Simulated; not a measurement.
# CrBrO: which magnetic order is lowest, part 2 of 2

Does CrBrO prefer parallel or opposed moments?

Plane-wave spin-polarised DFT; first run at PBEsol with U = 3.5 eV on Cr d; each input names its own settings.

So far, largest site moment (μB): step 2 (start 1: ferro ++) 2.49; step 3 (run 2 (antiferro +−)) 2.47; step 4 (start 3: antiferro q=(1/2,0,0) +−+−) 2.47.

**5. Order 4, typed as antiferro q=(0,1/2,0) +−+−**

Level of this step: PBEsol with U = 3.5 eV on Cr d; plane-wave spin-polarised DFT, collinear, default PAW files, self-consistent single point.

A self-consistent run from these starting moments shows which magnetic state they lead to.

The shells start from the occupation matrices of the lowest run so far, in the hope that the orders share one orbital state.

This order needs a doubled cell of 12 atoms.

This run holds the same structure in another cell (a 6.464 → 3.232 Å, b 3.863 → 7.726 Å).

Contents of input.yaml:

```yaml
crystal:
  lattice:
    - [3.232, 0.0, 0.0]
    - [0.0, 7.726, 0.0]
    - [0.0, 0.0, 8.36]
  atoms:
    - { symbol: Cr, position: [0.5, 0.25, 0.102], spin: 3.0 }
    - { symbol: Cr, position: [0.5, 0.75, 0.102], spin: -3.0 }
    - { symbol: Cr, position: [0.0, 0.0, 0.898], spin: 3.0 }
    - { symbol: Cr, position: [0.0, 0.5, 0.898], spin: -3.0 }
    - { symbol: Br, position: [0.0, 0.25, 0.32] }
    - { symbol: Br, position: [0.0, 0.75, 0.32] }
    - { symbol: Br, position: [0.5, 0.0, 0.68] }
    - { symbol: Br, position: [0.5, 0.5, 0.68] }
    - { symbol: O, position: [0.0, 0.25, 0.965] }
    - { symbol: O, position: [0.0, 0.75, 0.965] }
    - { symbol: O, position: [0.5, 0.0, 0.035] }
    - { symbol: O, position: [0.5, 0.5, 0.035] }
magnetization:
  spin_polarized: true
kpoints:
  mp_grid: { grid: [10, 4, 4] }
hamiltonian:
  xc: pbesol
  hubbard:
    occupation_matrices:
      a0_more:
        matrix:
          - [0.8856, 0.0, 0.0, -0.2311, 0.0]
          - [0.0, 0.4193, 0.0, 0.0, 0.0]
          - [0.0, 0.0, 0.9817, 0.0, 0.0]
          - [-0.2311, 0.0, 0.0, 0.4568, 0.0]
          - [0.0, 0.0, 0.0, 0.0, 0.9886]
      a0_less:
        matrix:
          - [0.1054, 0.0, 0.0, 0.0427, 0.0]
          - [0.0, 0.2552, 0.0, 0.0, 0.0]
          - [0.0, 0.0, 0.085, 0.0, 0.0]
          - [0.0427, 0.0, 0.0, 0.1935, 0.0]
          - [0.0, 0.0, 0.0, 0.0, 0.0757]
      a1_more:
        matrix:
          - [0.8856, 0.0, 0.0, -0.2311, 0.0]
          - [0.0, 0.4193, 0.0, 0.0, 0.0]
          - [0.0, 0.0, 0.9817, 0.0, 0.0]
          - [-0.2311, 0.0, 0.0, 0.4568, 0.0]
          - [0.0, 0.0, 0.0, 0.0, 0.9886]
      a1_less:
        matrix:
          - [0.1054, 0.0, 0.0, 0.0427, 0.0]
          - [0.0, 0.2552, 0.0, 0.0, 0.0]
          - [0.0, 0.0, 0.085, 0.0, 0.0]
          - [0.0427, 0.0, 0.0, 0.1935, 0.0]
          - [0.0, 0.0, 0.0, 0.0, 0.0757]
    sites:
      - { site: 0, l: d, u_eff: 3.5, starting_ns: [{ spin: up, occupation_matrix: a0_more }, { spin: down, occupation_matrix: a0_less }] }
      - { site: 1, l: d, u_eff: 3.5, starting_ns: [{ spin: up, occupation_matrix: a0_less }, { spin: down, occupation_matrix: a0_more }] }
      - { site: 2, l: d, u_eff: 3.5, starting_ns: [{ spin: up, occupation_matrix: a1_more }, { spin: down, occupation_matrix: a1_less }] }
      - { site: 3, l: d, u_eff: 3.5, starting_ns: [{ spin: up, occupation_matrix: a1_less }, { spin: down, occupation_matrix: a1_more }] }
    projectors: ortho-atomic
scf:
  occupations: { method: fermi_dirac, width: 0.1 }
  lower_state_search: "off"
checkpoint:
  write: ground.run
  compress: false
  write_wavefunctions: false
  write_every: 100000
```

The run is started by

```bash
> dft run input.yaml --threads 4 --pin off --max-ram 8192MiB --backend cpu --events-out ev --progress --plain --runs-dir out
```

Numbers of over 12 decimals in the logs are rounded to 6 here.

The log of the run:

```text
[...]
Crystal: 12 atoms, lattice volume = 208.753 Å³
Basis set: ecut = 420 eV, 4077 PW (Γ)
Bands: 72, of which v1, the nominal top of the filled ones, is band 54 counted from 1 (53 counted from 0)
Symmetry: 4 space group operations
[...]
k-points: 60 of 160
[...]
Starting moments: Σ|m| = 12 μB on 4 of 12 sites
[...]
Free energy (F): -26583.813306 eV
[...]
Internal energy: -26583.813207 eV  (E = F + TS)
E sigma→0 (E₀):  -26583.813257 eV
Entropy (-TS):   -0.000099 eV (-0.008 meV/atom)
Fermi energy:    7.220271 eV
[...]
--- Specified on-site occupations, and those of the state reported ---
  electrons in the specified blocks: 17.7872 specified, 17.7739 found
[...]
Occupation matrices written to <dir>
[key lines of the parts left out:]
SCF converged after 13 iterations
Magnetization: 0.0000 μB (54.0000 up, 54.0000 down)
```

It took 16 s on 4 threads of Intel Xeon Platinum 8488C (Sapphire Rapids), shared host; peak memory 1.7 GiB; 63 s of CPU time.

The run ends antiferromagnetic, with moments up to 2.45 μB, 13.5 meV an atom above the first run in free energy.

**6. Start 5: antiferro q=(1/2,1/2,0) +−+−**

A self-consistent run from these starting moments shows which magnetic state they lead to.

To compare like with like, the orbital state of the lowest run so far is carried over.

This order needs a doubled cell of 12 atoms.

This run holds the same structure in another cell (a 3.232 → 6.464 Å, b 7.726 → 5.037 Å, γ 90.0 → 50.1°).

input.yaml, the sections that differ from step 5:

```yaml
crystal:
  lattice:
    - [6.464, 0.0, 0.0]
    - [3.232, 3.863, 0.0]
    - [0.0, 0.0, 8.36]
  atoms:
    - { symbol: Cr, position: [0.0, 0.5, 0.102], spin: 3.0 }
    - { symbol: Cr, position: [0.5, 0.5, 0.102], spin: -3.0 }
    - { symbol: Cr, position: [0.0, 0.0, 0.898], spin: 3.0 }
    - { symbol: Cr, position: [0.5, 0.0, 0.898], spin: -3.0 }
    - { symbol: Br, position: [0.75, 0.5, 0.32] }
    - { symbol: Br, position: [0.25, 0.5, 0.32] }
    - { symbol: Br, position: [0.25, 0.0, 0.68] }
    - { symbol: Br, position: [0.75, 0.0, 0.68] }
    - { symbol: O, position: [0.75, 0.5, 0.965] }
    - { symbol: O, position: [0.25, 0.5, 0.965] }
    - { symbol: O, position: [0.25, 0.0, 0.035] }
    - { symbol: O, position: [0.75, 0.0, 0.035] }
kpoints:
  mp_grid: { grid: [6, 8, 4] }
# magnetization, hamiltonian, scf, checkpoint: as in step 5
```

The log of the run:

```text
[...]
Crystal: 12 atoms, lattice volume = 208.753 Å³
Basis set: ecut = 420 eV, 4105 PW (Γ)
Bands: 72, of which v1, the nominal top of the filled ones, is band 54 counted from 1 (53 counted from 0)
Symmetry: 4 space group operations
[...]
k-points: 78 of 192
[...]
Starting moments: Σ|m| = 12 μB on 4 of 12 sites
[...]
Free energy (F): -26583.793923 eV
[...]
Internal energy: -26583.793888 eV  (E = F + TS)
E sigma→0 (E₀):  -26583.793906 eV
Entropy (-TS):   -0.000035 eV (-0.003 meV/atom)
Fermi energy:    7.253955 eV
[...]
--- Specified on-site occupations, and those of the state reported ---
  electrons in the specified blocks: 17.7872 specified, 17.7831 found
[...]
Occupation matrices written to <dir>
[key lines of the parts left out:]
SCF converged after 13 iterations
Magnetization: -0.0000 μB (54.0000 up, 54.0000 down)
```

The job ended after 38 s (4 threads; peak memory 2.2 GiB; 2.5 min of CPU time).

The run ends antiferromagnetic, with moments up to 2.44 μB, 15.1 meV an atom above the first run in free energy.

**7. Ranking**

Lowest of the starts tried; no proof of the ground state. Ranking, by row:

```tsv
typed order	final state	order kept	energy over the lowest (meV an atom)	energy (meV a magnetic atom)	largest moment (μB)	net moment (μB a cell)	atoms
ferro ++	ferromagnetic	yes	0	0	2.495	6	6
antiferro q=(1/2,0,0) +-+-	antiferromagnetic	yes	5.332	15.99	2.474	0	12
antiferro +-	antiferromagnetic	yes	7.205	21.61	2.466	0	6
antiferro q=(0,1/2,0) +-+-	antiferromagnetic	yes	13.46	40.38	2.451	0	12
antiferro q=(1/2,1/2,0) +-+-	antiferromagnetic	yes	15.07	45.23	2.443	0	12
```

**8. Check by the couplings**

Couplings from a run on the lowest state (constrained moments), the nearest shells, then any above a tenth of the largest J:

```tsv
pair	distance (Å)	mean J (meV)	range within the shell (meV)
Cr–Cr	3.04	3.28	0
Cr–Cr	3.23	1.57	0
Cr–Cr	3.86	7.81	0
Cr–Cr	5.04	-0.00773	0
Cr–Cr	5.49	-0.00346	0
Cr–Cr	6.25	-0.0718	0
Cr–Cr	6.46	-0.478	0
Cr–Cr	7.12	0.0436	0
```

With E = −Σ J e·e over ordered pairs, summed pair by pair out to 11.84 Å, the orders cost (meV a magnetic atom):

```tsv
typed order	self-consistent	from the couplings
ferro ++	0.0	0.0
antiferro q=(1/2,0,0) +-+-	16.0	19.4
antiferro +-	21.6	26.1
antiferro q=(0,1/2,0) +-+-	40.4	44.2
antiferro q=(1/2,1/2,0) +-+-	45.2	50.8
```

**9. Outcome**

```json
{
  "lowest state found": "ferromagnetic (typed ferro ++)",
  "largest site moment in that state": "2.49 μB",
  "net moment a cell in that state": "6 μB",
  "next state": "antiferromagnetic, 16.0 meV a magnetic atom higher"
}
```

**Reading.** Of the runs that finished, the ferromagnetic state from the start «ferro ++» lies lowest, with moments up to 2.49 μB, 16 meV a magnetic atom below the next, an antiferromagnetic state. The moments on Cr change by no more than 3 % between the orders, so they keep their size. The couplings rank the orders as the self-consistent runs do; the largest miss is 5.56 meV, on an order at 45.2 meV.

Caveats: The k meshes of the cells are not all equivalent, which blurs small differences. Only 5 distinct collinear end states were compared; further patterns, canted and longer-period orders are not in the ranking. The cell is a database entry; whether it is the phase that this substance takes at low temperature was not checked, so the results belong to this structure alone.

[Logs and program files are shortened in this print: banners, set-up blocks, solver, clock and traceback lines can be left out without a mark of their own.]

[Logs are printed without paths, hosts, clocks, repeated set-up lines and the standing remarks that a program may print on its own settings, such as how far it seeks lower states.]

[Hosts, paths, dates, database ids (printed as entryN), source tags and the programs' standing remarks are cut or masked in the printed files.]

[Where a cell is said to come from a database of computed structures, the database is the Materials Project.]
